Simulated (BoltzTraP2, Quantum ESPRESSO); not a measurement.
## Carriers in GaN

Aim: where do the bands of GaN have their extrema, how heavy are electrons and holes, and what Seebeck coefficient follows?

Program: Quantum ESPRESSO 7.5. Level of theory: DFT PBEsol, scalar-relativistic, plane waves, PseudoDojo norm-conserving pseudopotentials. Results are calculated unless marked as measured.

## (1) The starting structure

It takes space group F-43m (No. 216, cubic). Conventional cell: a = 4.507 Å, b = 4.507 Å, c = 4.507 Å, α = 90.00°, β = 90.00°, γ = 90.00°. Nearest to Ga lie 4 N at 1.95 Å. N has 4 Ga at 1.95 Å nearest. Farther neighbours and most contacts between anions are not listed.

## (2) A first look on a coarse mesh

A cheap first run: it tells metal from semiconductor and sets the mesh and the occupations of what follows.

probe.in reads:

```
&CONTROL
  calculation = 'scf'
  prefix      = 'x'
  outdir      = './tmp'
  pseudo_dir  = './pseudo'
  tprnfor     = .true.
  tstress     = .true.
  verbosity   = 'high'
/
&SYSTEM
  ibrav       = 0
  nat         = 2
  ntyp        = 2
  ecutwfc     = 84.0
  occupations = 'smearing'
  smearing    = 'gaussian'
  degauss     = 0.01
/
&ELECTRONS
  conv_thr         = 1.0d-07
  mixing_beta      = 0.7
  electron_maxstep = 100
/
ATOMIC_SPECIES
 Ga     69.7230  Ga.upf
 N      14.0070  N.upf
CELL_PARAMETERS angstrom
     0.000000000    2.253501000    2.253501000
     2.253501000    0.000000000    2.253501000
     2.253501000    2.253501000    0.000000000
ATOMIC_POSITIONS crystal
 Ga     0.000000000   0.000000000   0.000000000
 N      0.250000000   0.250000000   0.250000000
K_POINTS automatic
 8 8 8 0 0 0
```

The run is started by

```console
OMP_NUM_THREADS=1 mpirun -n 8 pw.x -nk 8 -in probe.in > probe.out
```

The log of the run:

```text
Program PWSCF v.7.5

     This program is part of the open-source Quantum ESPRESSO suite
     for quantum simulation of materials; please cite
         "P. Giannozzi et al., J. Phys.:Condens. Matter 21 395502 (2009);
         "P. Giannozzi et al., J. Phys.:Condens. Matter 29 465901 (2017);
         "P. Giannozzi et al., J. Chem. Phys. 152 154105 (2020);
     in publications or presentations arising from this work. More details at

     Message from routine setup:
     using ibrav=0 with symmetry is DISCOURAGED, use correct ibrav instead

     G-vector sticks info
     --------------------
     sticks:   dense  smooth     PW     G-vecs:    dense   smooth      PW
     Sum         847     847    253                16145    16145    2733

     Using Slab Decomposition

     bravais-lattice index     =            0
     lattice parameter (alat)  =       6.0224  a.u.
     unit-cell volume          =     154.4542 (a.u.)^3
     number of atoms/cell      =            2
     number of atomic types    =            2
     number of electrons       =        18.00
     number of Kohn-Sham states=           13
     kinetic-energy cutoff     =      84.0000  Ry
     charge density cutoff     =     336.0000  Ry
     scf convergence threshold =      1.0E-07
     mixing beta               =       0.7000
     number of iterations used =            8  plain     mixing
     Exchange-correlation= PBESOL
                           (   1   4  10   8   0   0   0)

     celldm(1)=   6.022428  celldm(2)=   0.000000  celldm(3)=   0.000000
     celldm(4)=   0.000000  celldm(5)=   0.000000  celldm(6)=   0.000000

     crystal axes: (cart. coord. in units of alat)
               a(1) = (   0.000000   0.707107   0.707107 )
               a(2) = (   0.707107   0.000000   0.707107 )
               a(3) = (   0.707107   0.707107   0.000000 )

     reciprocal axes: (cart. coord. in units 2 pi/alat)
               b(1) = ( -0.707107  0.707107  0.707107 )
               b(2) = (  0.707107 -0.707107  0.707107 )
               b(3) = (  0.707107  0.707107 -0.707107 )

     PseudoPot. # 1 for Ga read from file:
     ./pseudo/Ga.upf
     Pseudo is Norm-conserving + core correction, Zval = 13.0
     Using radial grid of 1902 points,  6 beta functions with:
                l(1) =   0
                l(2) =   0
                l(3) =   1
                l(4) =   1
                l(5) =   2
                l(6) =   2

     PseudoPot. # 2 for N  read from file:
     ./pseudo/N.upf
     Pseudo is Norm-conserving + core correction, Zval =  5.0
     Using radial grid of 1058 points,  4 beta functions with:
                l(1) =   0
                l(2) =   0
                l(3) =   1
                l(4) =   1

     atomic species   valence    mass     pseudopotential
     Ga               13.00    69.72300     Ga( 1.00)
     N                 5.00    14.00700     N ( 1.00)

     24 Sym. Ops. (no inversion) found

                                    s                        frac. trans.

      isym =  1     identity

 cryst.   s( 1) = (     1          0          0      )
                  (     0          1          0      )
                  (     0          0          1      )

 cart.    s( 1) = (  1.0000000 -0.0000000  0.0000000 )
                  ( -0.0000000  1.0000000  0.0000000 )
                  ( -0.0000000  0.0000000  1.0000000 )

      isym =  2     180 deg rotation - cart. axis [0,0,1]

 cryst.   s( 2) = (     0          1         -1      )
                  (     1          0         -1      )
                  (     0          0         -1      )

 cart.    s( 2) = ( -1.0000000  0.0000000  0.0000000 )
                  (  0.0000000 -1.0000000  0.0000000 )
                  (  0.0000000 -0.0000000  1.0000000 )

      isym =  3     180 deg rotation - cart. axis [0,1,0]

 cryst.   s( 3) = (     0         -1          1      )
                  (     0         -1          0      )
                  (     1         -1          0      )

 cart.    s( 3) = ( -1.0000000 -0.0000000 -0.0000000 )
                  (  0.0000000  1.0000000 -0.0000000 )
                  (  0.0000000  0.0000000 -1.0000000 )

      isym =  4     180 deg rotation - cart. axis [1,0,0]

 cryst.   s( 4) = (    -1          0          0      )
                  (    -1          0          1      )
                  (    -1          1          0      )

 cart.    s( 4) = (  1.0000000  0.0000000 -0.0000000 )
                  ( -0.0000000 -1.0000000 -0.0000000 )
                  ( -0.0000000 -0.0000000 -1.0000000 )

      isym =  5     120 deg rotation - cart. axis [-1,-1,-1]

 cryst.   s( 5) = (     0          0          1      )
[...]
cart.    s( 5) = (  0.0000000  1.0000000 -0.0000000 )
[...]
isym =  6     120 deg rotation - cart. axis [-1,1,1]

 cryst.   s( 6) = (     1         -1          0      )
[...]
cart.    s( 6) = ( -0.0000000 -1.0000000 -0.0000000 )
[...]
isym =  7     120 deg rotation - cart. axis [1,1,-1]

 cryst.   s( 7) = (    -1          1          0      )
[...]
cart.    s( 7) = ( -0.0000000  1.0000000  0.0000000 )
[...]
isym =  8     120 deg rotation - cart. axis [1,-1,1]

 cryst.   s( 8) = (     0          0         -1      )
[...]
cart.    s( 8) = (  0.0000000 -1.0000000  0.0000000 )
[...]
isym =  9     120 deg rotation - cart. axis [1,1,1]

 cryst.   s( 9) = (     0          1          0      )
[...]
cart.    s( 9) = ( -0.0000000  0.0000000  1.0000000 )
[...]
isym = 10     120 deg rotation - cart. axis [-1,1,-1]

 cryst.   s(10) = (    -1          0          1      )
[...]
cart.    s(10) = (  0.0000000 -0.0000000  1.0000000 )
[...]
isym = 11     120 deg rotation - cart. axis [1,-1,-1]

 cryst.   s(11) = (     1          0         -1      )
[...]
cart.    s(11) = (  0.0000000  0.0000000 -1.0000000 )
[...]
isym = 12     120 deg rotation - cart. axis [-1,-1,1]

 cryst.   s(12) = (     0         -1          0      )
[...]
cart.    s(12) = ( -0.0000000 -0.0000000 -1.0000000 )
[...]
isym = 13     inv. 180 deg rotation - cart. axis [1,1,0]

 cryst.   s(13) = (     1          0         -1      )
[...]
cart.    s(13) = (  0.0000000 -1.0000000  0.0000000 )
[...]
isym = 14     inv. 180 deg rotation - cart. axis [1,-1,0]

[...]
occupation numbers
[...]
k =-0.0884-0.2652 0.2652 (  2004 PWs)   bands (ev):

[...]
occupation numbers
[...]
k = 0.0000-0.1768 0.1768 (  2015 PWs)   bands (ev):

[...]
occupation numbers
[...]
k = 0.3536 0.0000 0.0000 (  2020 PWs)   bands (ev):

[...]
occupation numbers
[...]
k = 0.4419 0.0884-0.0884 (  2011 PWs)   bands (ev):

[...]
occupation numbers
[...]
k =-0.1768-0.5303 0.5303 (  2008 PWs)   bands (ev):

[...]
occupation numbers
[...]
k =-0.0884-0.4419 0.4419 (  2009 PWs)   bands (ev):

[...]
occupation numbers
[...]
k = 0.0000-0.3536 0.3536 (  2005 PWs)   bands (ev):

[...]
k = 0.5303-0.0000 0.0000 (  2004 PWs)   bands (ev):

[...]
k =-0.0884-0.6187 0.6187 (  2021 PWs)   bands (ev):

[...]
k = 0.0000-0.5303 0.5303 (  2033 PWs)   bands (ev):

[...]
k =-0.7071 0.0000 0.0000 (  2044 PWs)   bands (ev):

[...]
k = 0.3536 0.1768 0.0000 (  2016 PWs)   bands (ev):

[...]
occupation numbers
[...]
k =-0.2652-0.4419 0.6187 (  2011 PWs)   bands (ev):

[...]
occupation numbers
[...]
k =-0.1768-0.3536 0.5303 (  2010 PWs)   bands (ev):

[...]
occupation numbers
[...]
k =-0.1768-0.5303 0.7071 (  1996 PWs)   bands (ev):

[...]
occupation numbers
[...]
k =-0.0884-0.4419 0.6187 (  2007 PWs)   bands (ev):

    -4.4315  -2.9684  -2.9011  -2.8036  -2.7474  -0.9033   4.5636   6.5555
     7.8051  16.1179  18.3595  20.6512  22.4165

     occupation numbers
     1.0000   1.0000   1.0000   1.0000   1.0000   1.0000   1.0000   1.0000
     1.0000   0.0000   0.0000   0.0000   0.0000

          k = 0.0000-0.3536 0.5303 (  2014 PWs)   bands (ev):

    -4.4489  -2.9756  -2.9081  -2.7995  -2.7686  -1.0204   4.6479   6.3872
     8.2518  16.8886  18.0422  20.1313  22.4522

     occupation numbers
     1.0000   1.0000   1.0000   1.0000   1.0000   1.0000   1.0000   1.0000
     1.0000   0.0000   0.0000   0.0000   0.0000

          k =-0.7071 0.1768-0.0000 (  2012 PWs)   bands (ev):

    -4.4164  -2.9849  -2.8607  -2.7896  -2.7266  -0.8645   4.4700   7.2124
     7.2422  14.9424  17.8705  21.7849  22.6450

     occupation numbers
     1.0000   1.0000   1.0000   1.0000   1.0000   1.0000   1.0000   1.0000
     1.0000   0.0000   0.0000   0.0000   0.0000

          k =-0.7071 0.3536 0.0000 (  1984 PWs)   bands (ev):

    -4.4142  -2.9507  -2.9217  -2.7703  -2.7692  -0.7222   4.7237   6.7162
     6.7736  16.5883  18.8218  20.6610  21.4124

     occupation numbers
     1.0000   1.0000   1.0000   1.0000   1.0000   1.0000   1.0000   1.0000
     1.0000   0.0000   0.0000   0.0000   0.0000

     the Fermi energy is    11.4678 ev

!    total energy              =    -173.46062683 Ry
     estimated scf accuracy    <       0.00000007 Ry
     smearing contrib. (-TS)   =      -0.00000000 Ry
     internal energy E=F+TS    =    -173.46062683 Ry

     The total energy is F=E-TS. E is the sum of the following terms:
     one-electron contribution =     -52.75774283 Ry
     hartree contribution      =      43.55968404 Ry
     xc contribution           =     -47.58827125 Ry
     ewald contribution        =    -116.67429679 Ry

     convergence has been achieved in   8 iterations

     Forces acting on atoms (cartesian axes, Ry/au):

     atom    1 type  1   force =     0.00000000    0.00000000   -0.00000000
     atom    2 type  2   force =    -0.00000000   -0.00000000    0.00000000
     The non-local contrib.  to forces
     atom    1 type  1   force =    -0.00000000   -0.00000000    0.00000000
     atom    2 type  2   force =     0.00000000    0.00000000    0.00000000
     The ionic contribution  to forces
     atom    1 type  1   force =    -0.00000000    0.00000000   -0.00000000
     atom    2 type  2   force =     0.00000000    0.00000000    0.00000000
     The local contribution  to forces
     atom    1 type  1   force =     0.00000000    0.00000000    0.00000000
     atom    2 type  2   force =    -0.00000000   -0.00000000   -0.00000000
     The core correction contribution to forces
     atom    1 type  1   force =     0.00000000    0.00000000    0.00000000
     atom    2 type  2   force =    -0.00000000    0.00000000   -0.00000000
     The Hubbard contrib.    to forces
     atom    1 type  1   force =     0.00000000    0.00000000    0.00000000
     atom    2 type  2   force =     0.00000000    0.00000000    0.00000000
     The SCF correction term to forces
     atom    1 type  1   force =     0.00000000    0.00000000    0.00000000
     atom    2 type  2   force =     0.00000000   -0.00000000   -0.00000000

     Total force =     0.000000     Total SCF correction =     0.000000

     Computing stress (Cartesian axis) and pressure

          total   stress  (Ry/bohr**3)                   (kbar)     P=       -9.13
  -0.00006209  -0.00000000  -0.00000000           -9.13       -0.00       -0.00
  -0.00000000  -0.00006209   0.00000000           -0.00       -9.13        0.00
  -0.00000000   0.00000000  -0.00006209           -0.00        0.00       -9.13

     kinetic stress (kbar)  88904.94      0.00      0.00
                                0.00  88904.94      0.00
                                0.00      0.00  88904.94

     local   stress (kbar)   4667.20     -0.00      0.00
                               -0.00   4667.20     -0.00
                                0.00     -0.00   4667.20

     nonloc. stress (kbar) -59647.08     -0.00     -0.00
                               -0.00 -59647.08     -0.00
                               -0.00     -0.00 -59647.08

     hartree stress (kbar)  13829.02      0.00      0.00
                                0.00  13829.02      0.00
                                0.00      0.00  13829.02

     exc-cor stress (kbar)  12901.44      0.00     -0.00
                                0.00  12901.44     -0.00
                               -0.00     -0.00  12901.44

     corecor stress (kbar) -23623.73     -0.00      0.00
                               -0.00 -23623.73     -0.00
                                0.00     -0.00 -23623.73

     ewald   stress (kbar) -37040.92     -0.00     -0.00
                               -0.00 -37040.92     -0.00
                               -0.00     -0.00 -37040.92

     hubbard stress (kbar)      0.00      0.00      0.00
                                0.00      0.00      0.00
                                0.00      0.00      0.00

     DFT-D   stress (kbar)      0.00      0.00      0.00
[...]
XDM     stress (kbar)      0.00      0.00      0.00
[...]
dft-nl  stress (kbar)      0.00      0.00      0.00
                                0.00      0.00      0.00
                                0.00      0.00      0.00

     TS-vdW  stress (kbar)      0.00      0.00      0.00
                                0.00      0.00      0.00
                                0.00      0.00      0.00

     MDB     stress (kbar)      0.00      0.00      0.00
                                0.00      0.00      0.00
                                0.00      0.00      0.00

     3D-RISM stress (kbar)      0.00      0.00      0.00
                                0.00      0.00      0.00
                                0.00      0.00      0.00

     Writing all to output data dir ./tmp/x.save/ :
     XML data file, charge density, pseudopotentials, collected wavefunctions

   JOB DONE.
```

Run time: 6.8 s. Hardware: 8 MPI ranks of AMD EPYC 7R43, shared host; peak memory 0.08 GiB; 50 s of CPU time.

Numbers from this step:

```yaml
free_energy: -2360.0521 eV
energy_per_atom: -1180.0260 eV
volume_per_atom: 11.44 Å³
pressure: -0.9130 GPa
gap_on_the_ground_state_mesh: 1.705 eV
```

The cell starts near rest (-0.9 GPa), and the mesh shows a gap of 1.70 eV.

[end of part 1 of 4]

[Launcher and loader lines and one remark on files are left out of these logs.]

[Logs are printed without paths, hosts, clocks, repeated set-up lines and the standing remarks that a program may print on its own settings, such as how far it seeks lower states.]

[Hosts, paths, dates, database ids (printed as entryN), source tags and the programs' standing remarks are cut or masked in the printed files.]
